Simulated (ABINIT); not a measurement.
**CaF2 (Fluorite): changed settings of a GW run in ABINIT**

A base run on CaF2 (Fluorite), then changed inputs.

Program: ABINIT 10.8.3. Level of theory: PBE and many-body steps on it, plane waves. Results are calculated unless marked as measured.

This is a report of a sequence of runs, with most program output left out.

## (1) Set-up

The structure is cubic, space group Fm-3m (No. 225). The conventional cell has a = 5.462 Å, b = 5.462 Å, c = 5.462 Å, α = 90.00°, β = 90.00°, γ = 90.00°. Nearest to Ca lie 8 F at 2.37 Å. Nearest to F lie 4 Ca at 2.37 Å. Farther neighbours and most contacts between anions are not listed.

The cell and positions come from the Crystallography Open Database and are kept as given unless a step says otherwise.

## (2) Screening, 6×6×6 mesh, 133 bands, screening to 190.5 eV

This step: ABINIT 10.8.3; RPA screening on PBE, plane waves, norm-conserving pseudopotentials.

The RPA dielectric matrix is built and inverted for each q.

run.abi reads:

```
acell 3*1.0 Angstrom
rprim 
  0.000000000000 2.731000000000 2.731000000000
  2.731000000000 0.000000000000 2.731000000000
  2.731000000000 2.731000000000 -0.000000000000
ntypat 2
znucl 20 9
natom 3
typat 1 2 2
xred 
  0.000000000000 0.000000000000 0.000000000000
  0.250000000000 0.250000000000 0.250000000000
  0.750000000000 0.750000000000 0.750000000000
pp_dirpath "pseudos"
pseudos "Ca.upf, F.upf"
ecut 36
ngkpt 6 6 6
nshiftk 1
shiftk 0 0 0
kptopt 1
chksymbreak 0
istwfk *1
occopt 1
irdwfk 1
optdriver 3
nband 133
ecuteps 7
inclvkb 2
awtr 1
symchi 1
indata_prefix "in"
outdata_prefix "out"
tmpdata_prefix "tmp"
```

Launch:

```sh
$ OMP_NUM_THREADS=1 mpirun -n 4 abinit run.abi > log
```

Wall time 4.5 min (4 MPI ranks of Arm Neoverse V1, shared host); peak memory 1.7 GiB; 18 min of CPU time.

Numbers from this step:

```
ε∞ with local fields, on this mesh, along the program's q direction : 2.179
the same without local fields                                       : 2.364
plasma frequency                                                    : 28.50 eV
plane waves in the screening matrix                                 : 259
```

Local fields lower ε∞ by 8 %.

## (3) Base

The self-energy is evaluated for the states that the input lists, and the levels follow from it, in one-shot runs by the linearised quasiparticle equation.

This step: G0W0 on PBE, plane waves, norm-conserving pseudopotentials.

Changes to run.abi since step 2:

```diff
@@ -24,8 +24,17 @@
 irdwfk 1
-optdriver 3
+optdriver 4
 nband 133
+gwcalctyp 0
+ecutsigx 36
+symsigma 1
+nkptgw 2
+kptgw 
+  0.5000000000 0.5000000000 0.0000000000
+  0.0000000000 0.0000000000 0.0000000000
+bdgw 
+  10 14
+  10 15
 ecuteps 7
-inclvkb 2
-awtr 1
-symchi 1
+irdscr 1
+ppmodel 1
 indata_prefix "in"
```

It took 31 s on 4 MPI ranks; peak memory 1.7 GiB; 2.1 min of CPU time.

Numbers from this step:

| Item | Value |
| --- | --- |
| G0W0 gap on the points computed | 10.30 eV |
| starting gap on the mesh | 7.332 eV |
| k of the valence top | 0.5, 0.5, 0 |
| k of the conduction bottom | 0, 0, 0 |
| Z at the valence top | 0.814 |
| Z at the conduction bottom | 0.89 |
| least direct G0W0 gap on the computed points | 10.62 eV |

The gap on the mesh goes from 7.33 eV to 10.30 eV, a correction of +2.97 eV.

## (4) Coulomb singularity

Changes to run.abi since step 3:

```diff
@@ -39,2 +39,3 @@
 ppmodel 1
+gw_icutcoul 0
 indata_prefix "in"
```

It took 31 s on 4 MPI ranks; peak memory 1.7 GiB; 2.1 min of CPU time.

This step gave:

```
G0W0 gap on the points computed              : 10.49 eV
starting gap on the mesh                     : 7.332 eV
k of the valence top                         : 0.5, 0.5, 0
k of the conduction bottom                   : 0, 0, 0
Z at the valence top                         : 0.826
Z at the conduction bottom                   : 0.89
least direct G0W0 gap on the computed points : 10.81 eV
```

Against G0W0 in ABINIT (6×6×6 mesh, 133 bands, screening to 190.5 eV, Godby-Needs plasmon pole), the gap moves by +0.191 eV.

## (5) The runs together

Times are wall times on 4 MPI ranks of Arm Neoverse V1, shared host, good to a factor of about two. A run's time includes the screening step that it read.

```csv
run,mesh,bands,screening cutoff (eV),DFT gap (eV),gap on the mesh (eV),direct (eV),ε∞ used,time
base,6×6×6,133,190.5,7.332,10.302,10.623,2.18,5 min
Coulomb singularity,6×6×6,133,190.5,7.332,10.493,10.811,2.18,5 min
```

## (6) What came out

- base: 10.302 eV
- Coulomb singularity: 10.493 eV
- known limits: not at the basis limit

Coulomb singularity: +0.191 eV against base (keys changed: gw_icutcoul). Bands and cutoff are finite, so the gap is not at the basis limit. The miss can reach some tenths of an eV and take either sign; the mesh is an error of its own. In the G0W0 runs levels were corrected at 2 k points alone, so a gap called «on the mesh» is the least over those, and an edge elsewhere would be missed.

[Paths, hosts, dates, memory and timing lines, banners, echoed tables and standing remarks are left out of the program output.]

[Logs are printed without paths, hosts, clocks, repeated set-up lines and the standing remarks that a program may print on its own settings, such as how far it seeks lower states.]

[Runs of the session that timed out or met a known fault of the program may be left out.]

[Hosts, paths, dates, database ids (printed as entryN), source tags and the programs' standing remarks are cut or masked in the printed files.]

[G0W0 gaps are taken among the corrected bands and points alone; a level outside them can change the order at an edge.]

[Where the unnamed code stands beside ABINIT at settings called matched, ABINIT's density can come from a denser mesh and the files from another edition; pairs whose starting gaps differed by over 0.03 eV were left out, so agreement reads better than it is.]
